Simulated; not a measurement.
The Im ε against photon energy computed for GeS, space group Pnma.

Level of theory: DFT, PBEsol, plane-wave PAW, default files, scalar-relativistic, independent-particle optical response without local fields. Run with response mesh 2×6×6, line width 0.1 eV, cutoff 420 eV, fixed occupations. The atoms keep their fractional positions in the strained cell; they aren't relaxed. Excitons and phonon-assisted transitions are missing, and so are local fields; PBEsol gaps are as a rule too small, which pulls the onset down and ε∞ up.

The Im ε has structure finer than the step of the table below, so its rows give means over 0.5 eV, whole bins alone (the curve runs from 0 to 14 eV). Peaks (eV: height): E ∥ x 2.20: 20.1, 3.90: 21.5; E ∥ y 3.20: 23.0; E ∥ z 3.85: 24.0.

Im ε against photon energy; means over each step:

```
photon energy (eV)   E ∥ x  E ∥ y   E ∥ z
               0.5       0      0       0
               1.0  1.1e-4      0  0.0270
               1.5    1.23  0.282    2.13
               2.0    15.2   6.87    8.39
               2.5    15.4   17.3    11.4
               3.0    12.9   20.0    15.8
               3.5    15.5   20.5    20.2
               4.0    19.2   20.5    21.9
               4.5    14.9   16.7    16.1
               5.0    13.1   12.7    11.1
               5.5    11.3   11.8    9.13
               6.0    7.15   7.52    6.57
               6.5    4.88   4.70    5.20
               7.0    3.61   3.67    3.47
               7.5    3.71   3.08    2.79
               8.0    3.35   2.97    2.53
               8.5    2.78   2.47    2.80
               9.0    2.65   2.59    3.34
               9.5    3.29   2.20    2.74
              10.0    2.77   2.14    2.50
              10.5    2.03   1.93    2.65
              11.0    1.60   1.59    2.40
              11.5    1.37   1.20    1.75
              12.0    1.14  0.988    1.27
              12.5   0.878  0.839   0.962
              13.0   0.717  0.644   0.803
              13.5   0.641  0.613   0.675
```

What does this show?

The most distinct maxima of the Im ε (E ∥ x) lie at 2.20 and 3.90 eV, the highest at 3.9 eV. It passes 3 % of its top at 1.6 eV. Light drives vertical transitions, so the absorption sets in only above the least direct gap, 1.17 eV, apart from the broadening.

Run time: 2.2 min on 4 threads of Intel Xeon at 2.50GHz (Skylake/Cascade Lake), shared host (SCF and optical response, PBEsol, GeS, 8 atoms, k-mesh 3×7×6, cutoff 420 eV, dense mesh 2×6×6).

[Logs are printed without paths, hosts, clocks, repeated set-up lines and the standing remarks that a program may print on its own settings, such as how far it seeks lower states.]

[Hosts, paths, dates, database ids (printed as entryN), source tags and the programs' standing remarks are cut or masked in the printed files.]
